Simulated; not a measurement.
# Magnetic state of MnAu2 from several starts

Does MnAu2 prefer parallel or opposed moments?

Method: PBEsol; plane-wave spin-polarised DFT, collinear, PAW, self-consistent single point; PAW set soft_1.

Report form: the programs' logs are mostly left out.

## 1. Set-up

The structure is tetragonal, space group I4/mmm (No. 139). The conventional cell has a = 3.388 Å, b = 3.388 Å, c = 8.755 Å, α = 90.00°, β = 90.00°, γ = 90.00°. Nearest to Mn lie 10 Au at 2.78 to 2.97 Å. Nearest to Au lie 5 Mn at 2.78 to 2.97 Å and 5 Au at 2.81 to 2.86 Å. Farther neighbours are not listed.

## 2. Start 1: ferro +

The first start has every moment pointing the same way.

input.yaml

```yaml
crystal:
  lattice:
    - [-1.6941179184, 1.6941179184, 4.3776572986]
    - [1.6941179184, -1.6941179184, 4.3776572986]
    - [1.6941179184, 1.6941179184, -4.3776572986]
  atoms:
    - { symbol: Mn, position: [0.0, 0.0, 0.0], spin: 3.5 }
    - { symbol: Au, position: [0.66032778, 0.66032778, 0.0] }
    - { symbol: Au, position: [0.33967222, 0.33967222, 0.0] }
magnetization:
  spin_polarized: true
kpoints:
  mp_grid: { grid: [16, 16, 16] }
hamiltonian:
  xc: pbesol
  pseudopotentials: { kind: paw, paw: { folder: soft_1 }, xc_functional: pbe }
scf:
  occupations: { method: fermi_dirac, width: 0.1 }
  lower_state_search: "off"
checkpoint:
  write: ground.run
  compress: false
  write_wavefunctions: false
  write_every: 100000
```

On the command line:

```console
dft run input.yaml --threads 4 --pin off --max-ram 8192MiB --backend cpu --events-out ev --progress --plain --runs-dir out
```

Wall time 24 s (4 threads of Arm Neoverse V1, shared host); peak memory 0.93 GiB.

Site moment by atom:

```csv
atom,site moment (μB)
Mn1,3.87
Au2,0.05
Au3,0.05
```

The run ends ferromagnetic, with moments up to 3.87 μB.

## 3. Start 2: antiferro q=(0,0,1/2) +−

Wavevectors q are in fractions of the reciprocal vectors of the first cell as typed.

Opposed moments come next; the k mesh has the same density, so that energies compare.

This order needs a doubled cell of 6 atoms.

input.yaml, the sections that differ from step 2:

```yaml
crystal:
  lattice:
    - [-1.6941179184, 1.6941179184, 4.3776572986]
    - [1.6941179184, -1.6941179184, 4.3776572986]
    - [3.3882358368, 3.3882358368, -8.7553145972]
  atoms:
    - { symbol: Mn, position: [0.0, 0.0, 0.0], spin: 3.5 }
    - { symbol: Mn, position: [0.0, 0.0, 0.5], spin: -3.5 }
    - { symbol: Au, position: [0.66032778, 0.66032778, 0.0] }
    - { symbol: Au, position: [0.66032778, 0.66032778, 0.5] }
    - { symbol: Au, position: [0.33967222, 0.33967222, 0.0] }
    - { symbol: Au, position: [0.33967222, 0.33967222, 0.5] }
kpoints:
  mp_grid: { grid: [16, 16, 8] }
# magnetization, hamiltonian, scf, checkpoint: as in step 2
```

It took 46 s on 4 threads; peak memory 2.3 GiB.

Site moment by atom:

```csv
atom,site moment (μB)
Mn1,3.92
Mn2,-3.92
Au3,0.00
Au4,0.00
Au5,0.00
Au6,0.00
```

The run ends antiferromagnetic, with moments up to 3.92 μB, 52.0 meV an atom above the first run in free energy.

## 4. Run 3 (antiferro q=(1/2,1/2,1/2) +−)

A self-consistent run from these starting moments shows which magnetic state they lead to.

The cell is doubled to 6 atoms to hold this order.

This run holds the same structure in another cell (a 4.990 → 9.981 Å, b 4.990 → 8.755 Å, c 9.981 → 3.388 Å, α 140.3 → 90.0°, β 140.3 → 70.2°, γ 57.4 → 28.7°).

input.yaml, the sections that differ from step 3:

```yaml
crystal:
  lattice:
    - [-3.3882358368, 3.3882358368, 8.7553145972]
    - [0.0, 0.0, 8.7553145972]
    - [0.0, 3.3882358368, 0.0]
  atoms:
    - { symbol: Mn, position: [0.0, 0.0, 0.0], spin: 3.5 }
    - { symbol: Mn, position: [0.5, 0.0, 0.0], spin: -3.5 }
    - { symbol: Au, position: [0.0, 0.66032778, 0.0] }
    - { symbol: Au, position: [0.5, 0.66032778, 0.0] }
    - { symbol: Au, position: [0.0, 0.33967222, 0.0] }
    - { symbol: Au, position: [0.5, 0.33967222, 0.0] }
kpoints:
  mp_grid: { grid: [8, 16, 16] }
# magnetization, hamiltonian, scf, checkpoint: as in step 3
```

Run time: 27 s. Hardware: 4 threads; peak memory 1.6 GiB.

Site moment by atom:

```csv
atom,site moment (μB)
Mn1,3.94
Mn2,-3.94
Au3,-0.06
Au4,0.06
Au5,-0.06
Au6,0.06
```

The run ends antiferromagnetic, with moments up to 3.94 μB, 27.0 meV an atom above the first run in free energy.

## 5. Start 4: antiferro q=(0,1/2,0) +−

The cell is doubled to 6 atoms to hold this order.

This run holds the same structure in another cell (a 9.981 → 4.990 Å, b 8.755 → 9.981 Å, c 3.388 → 4.990 Å, α 90.0 → 140.3°, β 70.2 → 140.3°, γ 28.7 → 57.4°).

input.yaml, the sections that differ from step 4:

```yaml
crystal:
  lattice:
    - [-1.6941179184, 1.6941179184, 4.3776572986]
    - [3.3882358368, -3.3882358368, 8.7553145972]
    - [1.6941179184, 1.6941179184, -4.3776572986]
  atoms:
    - { symbol: Mn, position: [0.0, 0.0, 0.0], spin: 3.5 }
    - { symbol: Mn, position: [0.0, 0.5, 0.0], spin: -3.5 }
    - { symbol: Au, position: [0.66032778, 0.33016389, 0.0] }
    - { symbol: Au, position: [0.66032778, 0.83016389, 0.0] }
    - { symbol: Au, position: [0.33967222, 0.16983611, 0.0] }
    - { symbol: Au, position: [0.33967222, 0.66983611, 0.0] }
kpoints:
  mp_grid: { grid: [16, 8, 16] }
# magnetization, hamiltonian, scf, checkpoint: as in step 4
```

Run time: 75 s. Hardware: 4 threads; peak memory 3.5 GiB; 4.9 min of CPU time.

The run ends antiferromagnetic, with moments up to 3.91 μB, 42.3 meV an atom above the first run in free energy.

## 6. The states side by side

Lowest of the starts tried; no proof of the ground state. Ranking, by row:

```csv
typed order,final state,order kept,energy over the lowest (meV an atom),energy (meV a magnetic atom),largest moment (μB),net moment (μB a cell),atoms
ferro +,ferromagnetic,yes,0,0,3.875,4.027,3
"antiferro q=(1/2,1/2,1/2) +-",antiferromagnetic,yes,27.03,81.08,3.945,0,6
"antiferro q=(0,1/2,0) +-",antiferromagnetic,yes,42.35,127,3.91,0,6
"antiferro q=(0,0,1/2) +-",antiferromagnetic,yes,51.97,155.9,3.919,0,6
```

## 7. Against a Heisenberg model

Couplings from a run on the lowest state (constrained moments), for some of the shells:

```csv
pair,distance (Å),mean J (meV),range within the shell (meV)
Mn–Mn,3.39,10.1,0
Mn–Mn,4.79,2.74,0
Mn–Mn,4.99,5.35,0
Mn–Mn,6.78,-0.538,0
Mn–Mn,6.92,0.56,0
Mn–Mn,7.58,-0.0798,0
Mn–Mn,8.42,-1.60,0
Mn–Mn,8.76,-1.73,0
```

With E = −Σ J e·e over ordered pairs, summed pair by pair out to 11.07 Å, the orders cost (meV a magnetic atom):

```csv
typed order,self-consistent,from the couplings
ferro +,0.0,0.0
"antiferro q=(1/2,1/2,1/2) +-",81.1,78.5
"antiferro q=(0,1/2,0) +-",127.0,99.4
"antiferro q=(0,0,1/2) +-",155.9,121.5
```

## 8. What came out

```json
{
  "lowest state found": "ferromagnetic (typed ferro +)",
  "largest site moment in that state": "3.87 μB",
  "net moment a cell in that state": "4.03 μB",
  "next state": "antiferromagnetic, 81.1 meV a magnetic atom higher"
}
```

What this shows: Of the runs that finished, the ferromagnetic state from the start «ferro +» lies lowest, with moments up to 3.87 μB, 81 meV a magnetic atom below the next, an antiferromagnetic state. The moments on Mn change by no more than 2 % between the orders, so they keep their size. The couplings rank the orders as the self-consistent runs do; the largest miss is 34.4 meV, on an order at 156 meV.

What this leaves open: Only free energies at a smearing of 0.1 eV are compared; with states at the Fermi level the differences shift at zero width. Only the starts of this study were tried; further patterns, canted and longer-period orders are not in the ranking. The cell is a computed entry of a database, at its computed volume; whether it is the phase that this substance takes at low temperature was not checked, so the results belong to this structure alone. The program's own search for lower states was off in the run that this rests on.

[Logs and program files are shortened in this print: banners, set-up blocks, solver, clock and traceback lines can be left out without a mark of their own.]

[Logs are printed without paths, hosts, clocks, repeated set-up lines and the standing remarks that a program may print on its own settings, such as how far it seeks lower states.]

[Hosts, paths, dates, database ids (printed as entryN), source tags and the programs' standing remarks are cut or masked in the printed files.]

[Where a cell is said to come from a database of computed structures, the database is the Materials Project.]
